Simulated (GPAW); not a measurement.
# Monolayer T-HfS2, strain -2 %: surface electronic structure, part 3 of 3

How far below the vacuum do the levels of monolayer T-HfS2, strain -2 % lie, and where along the normal do they sit? Spin–orbit coupling is left out of the bands unless a step names it.

GPAW 26.7.0; DFT, PBEsol, PAW datasets of GPAW, plane waves, scalar-relativistic.

So far, gap on the k-mesh (eV): step 2 (relaxation) 0.988.

### Step 3. Layer-resolved bands, DOS and potential (continued)

Peaks of A(k,E) at the labelled points: for each region the eleven nearest the zero at most, each over 6 % of that point's highest, and the highest may be left out; weight and spread sum the levels within three half widths or 0.3 eV, so near peaks share levels. Peaks of the spectral function, the first 40 of 59 rows:

| point | weight on | E (eV) | A (1/eV) | weight near the peak | rms spread of levels (eV) |
| --- | --- | --- | --- | --- | --- |
| K | total | -3.91 | 4.744 | 3 | 0.119 |
| K | total | -3.67 | 8.316 | 3 | 0.119 |
| K | total | -2.03 | 10.01 | 3 | 0.04 |
| K | total | 2.79 | 4.075 | 1 | 0 |
| K | total | 3.55 | 7.901 | 2 | 0 |
| K | top | -3.91 | 1.505 | 0.906 | 0.12 |
| K | top | -3.67 | 2.438 | 0.906 | 0.12 |
| K | top | -2.03 | 3.155 | 0.984 | 0.041 |
| K | top | 2.79 | 0.483 | 0.117 | 0 |
| K | top | 3.55 | 1.358 | 0.344 | 0 |
| K | middle | -3.91 | 0.678 | 0.519 | 0.11 |
| K | middle | -3.67 | 1.585 | 0.519 | 0.11 |
| K | middle | -2.05 | 2.298 | 0.604 | 0.021 |
| K | middle | 2.79 | 2.297 | 0.566 | 0 |
| K | middle | 3.55 | 3.898 | 0.987 | 0 |
| Γ | total | -4.37 | 3.995 | 1 | 0 |
| Γ | total | -2.67 | 7.968 | 2 | 0 |
| Γ | total | -1.09 | 4.052 | 1 | 0 |
| Γ | total | 0.01 | 7.931 | 2 | 0 |
| Γ | total | 1.95 | 7.999 | 2 | 0 |
| Γ | total | 2.61 | 4.109 | 1 | 0 |
| Γ | total | 5.33 | 4.346 | 1 | 0 |
| Γ | top | -4.37 | 1.054 | 0.264 | 0 |
| Γ | top | -2.67 | 1.75 | 0.439 | 0 |
| Γ | top | -1.09 | 1.19 | 0.293 | 0 |
| Γ | top | 0.01 | 3.011 | 0.761 | 0 |
| Γ | top | 1.95 | 0.904 | 0.222 | 0 |
| Γ | top | 2.61 | 1.161 | 0.287 | 0 |
| Γ | top | 5.33 | 1.58 | 0.369 | 0 |
| Γ | middle | -4.37 | 1.561 | 0.391 | 0 |
| Γ | middle | -2.67 | 2.661 | 0.669 | 0 |
| Γ | middle | -1.09 | 0.777 | 0.192 | 0 |
| Γ | middle | 0.01 | 0.456 | 0.112 | 0 |
| Γ | middle | 1.95 | 4.107 | 1.034 | 0 |
| Γ | middle | 2.61 | 0.709 | 0.162 | 0 |
| Γ | middle | 5.33 | 0.465 | 0.086 | 0 |
| M | total | -5.03 | 3.96 | 1 | 0 |
| M | total | -3.25 | 4.051 | 1 | 0 |
| M | total | -2.53 | 7.999 | 2 | 0.006 |
| M | total | -1.45 | 4.213 | 1 | 0 |

From the valence-band maximum. Planar mean, electrostatic potential against z:

z (Å), planar mean, electrostatic potential (eV) and a bar from the least value:
```
      0.0        6.2 ##############################
      0.5        6.2 ##############################
      1.0        6.2 ##############################
      1.5        6.2 ##############################
      2.0        6.2 ##############################
      2.5        6.2 ##############################
      3.0        6.2 ##############################
      3.5        6.2 ##############################
      4.0        6.2 ##############################
      4.5        6.2 ##############################
      5.0        6.2 ##############################
      5.5        6.2 ##############################
      6.0        5.9 ##############################
      6.5        4.3 ############################
      7.0       -2.5 ###################
      7.5      -13.7 ####
      8.0       -6.3 ##############
      8.5      -11.0 ########
      9.0      -17.2 
      9.5       -8.2 ###########
     10.0       -7.9 ############
     10.5      -12.4 ######
     11.0        0.4 #######################
     11.5        5.0 ############################
     12.0        6.0 ##############################
     12.5        6.2 ##############################
     13.0        6.2 ##############################
     13.5        6.2 ##############################
     14.0        6.2 ##############################
     14.5        6.2 ##############################
     15.0        6.2 ##############################
     15.5        6.2 ##############################
     16.0        6.2 ##############################
     16.5        6.2 ##############################
     17.0        6.2 ##############################
     17.5        6.2 ##############################
```

The DOS has structure finer than the step of the table below, so its rows give means over 0.5 eV, whole bins alone (the curve runs from -14.3 to 5.53 eV). Peaks (eV: height): -11.57: 7.16, -3.47: 5.21, -2.57: 7.26, -1.37: 4.25, -0.67: 3.03, 3.53: 2.51, 4.23: 3.78.

The DOS by E, zero at the valence-band maximum; means over each step:

| E (eV) | DOS (states/eV/cell) |
| --- | --- |
| -14.0 | 0 |
| -13.5 | 0.00166 |
| -13.0 | 0.385 |
| -12.5 | 0.732 |
| -12.0 | 2.15 |
| -11.5 | 4.60 |
| -11.0 | 0.131 |
| -10.5 | 0 |
| -10.0 | 0 |
| -9.5 | 0 |
| -9.0 | 0 |
| -8.5 | 0 |
| -8.0 | 0 |
| -7.5 | 0 |
| -7.0 | 0 |
| -6.5 | 0 |
| -6.0 | 0 |
| -5.5 | 0.00126 |
| -5.0 | 0.532 |
| -4.5 | 1.32 |
| -4.0 | 1.91 |
| -3.5 | 3.75 |
| -3.0 | 1.77 |
| -2.5 | 5.54 |
| -2.0 | 2.25 |
| -1.5 | 2.89 |
| -1.0 | 2.46 |
| -0.5 | 1.42 |
| 0.0 | 0.157 |
| 0.5 | 0.00136 |
| 1.0 | 0.439 |
| 1.5 | 1.20 |
| 2.0 | 1.83 |
| 2.5 | 1.41 |
| 3.0 | 1.46 |
| 3.5 | 1.87 |
| 4.0 | 2.65 |
| 4.5 | 1.18 |
| 5.0 | 1.71 |

Electrostatic potential energy averaged over the atom's compensation charge by atom:

| atom | electrostatic potential energy averaged over the atom's compensation charge (eV) |
| --- | --- |
| S1 | -188 |
| Hf2 | -96 |
| S3 | -188 |

States with weight above 0.08 nearest the zero at K of the zone, within the window kept, -5.0 to 5.3 eV (levels that the program groups as degenerate share a row):

| E (eV) | weight, total | weight, top | weight, middle |
| --- | --- | --- | --- |
| -3.92 | 1.00 | 0.32 | 0.13 |
| -3.67 | 2.00 | 0.58 | 0.39 |
| -2.04 | 2.00 | 0.58 | 0.56 |
| -1.96 | 1.00 | 0.40 | 0.04 |
| 2.79 | 1.00 | 0.12 | 0.57 |
| 3.54 | 2.00 | 0.34 | 0.99 |

States with weight above 0.08 nearest the zero at Γ of the zone, within the window kept, -5.0 to 5.3 eV (levels that the program groups as degenerate share a row):

| E (eV) | weight, total | weight, top | weight, middle |
| --- | --- | --- | --- |
| -4.37 | 1.00 | 0.26 | 0.39 |
| -2.68 | 2.00 | 0.44 | 0.67 |
| -1.09 | 1.00 | 0.29 | 0.19 |
| 0.00 | 2.00 | 0.76 | 0.11 |
| 1.95 | 2.00 | 0.22 | 1.03 |
| 2.61 | 1.00 | 0.29 | 0.16 |
| 5.32 | 1.00 | 0.37 | 0.09 |

States with weight above 0.08 nearest the zero at M of the zone, within the window kept, -5.0 to 5.3 eV (levels that the program groups as degenerate share a row):

| E (eV) | weight, total | weight, top | weight, middle |
| --- | --- | --- | --- |
| -5.02 | 1.00 | 0.28 | 0.23 |
| -3.24 | 1.00 | 0.35 | 0.12 |
| -2.54 | 1.00 | 0.29 | 0.29 |
| -2.53 | 1.00 | 0.29 | 0.17 |
| -1.45 | 1.00 | 0.31 | 0.22 |
| -1.08 | 1.00 | 0.35 | 0.10 |
| 1.00 | 1.00 | 0.24 | 0.29 |
| 4.20 | 1.00 | 0.03 | 0.81 |
| 4.36 | 1.00 | 0.05 | 0.72 |

The largest force component on a free atom is 0.017 eV/Å, so the atoms are at rest for these settings too.

### Step 4. Outcome

| Item | Value |
| --- | --- |
| ionisation potential | 6.24 eV |
| electron affinity (Kohn–Sham) | 5.24 eV |

In words: The valence top of monolayer T-HfS2, strain -2 % lies 6.24 eV below the vacuum and the lowest empty level 5.24 eV. The gap on the path is indirect, from Γ to M. The structure comes from a computed Materials Project entry, not from a measurement. The strain counts from the parent's lattice, not from this functional's own. Spin–orbit coupling is left out, which matters for the heavy atoms here. The affinity uses the Kohn–Sham gap, which is too small, so the true affinity is lower and the true ionisation potential usually higher.

Run times and hardware (GPAW, PBEsol, HfS2, 3 atoms, cutoff 420 eV), all on 2 MPI ranks of Intel Xeon at 2.80GHz (Skylake/Cascade Lake), shared host:

| run | k-mesh | wall time |
| --- | --- | --- |
| relaxation | 6×6×1 | 59 s |
| SCF and bands | 12×12×1 | 1.7 min |

[Logs are printed without paths, hosts, clocks, repeated set-up lines and the standing remarks that a program may print on its own settings, such as how far it seeks lower states.]

[Hosts, paths, dates, database ids (printed as entryN), source tags and the programs' standing remarks are cut or masked in the printed files.]

[Maps of the electrostatic potential energy from the unnamed code leave out the sawtooth potential of an applied field or a dipole correction, so their vacuum need not be flat; work functions include it.]
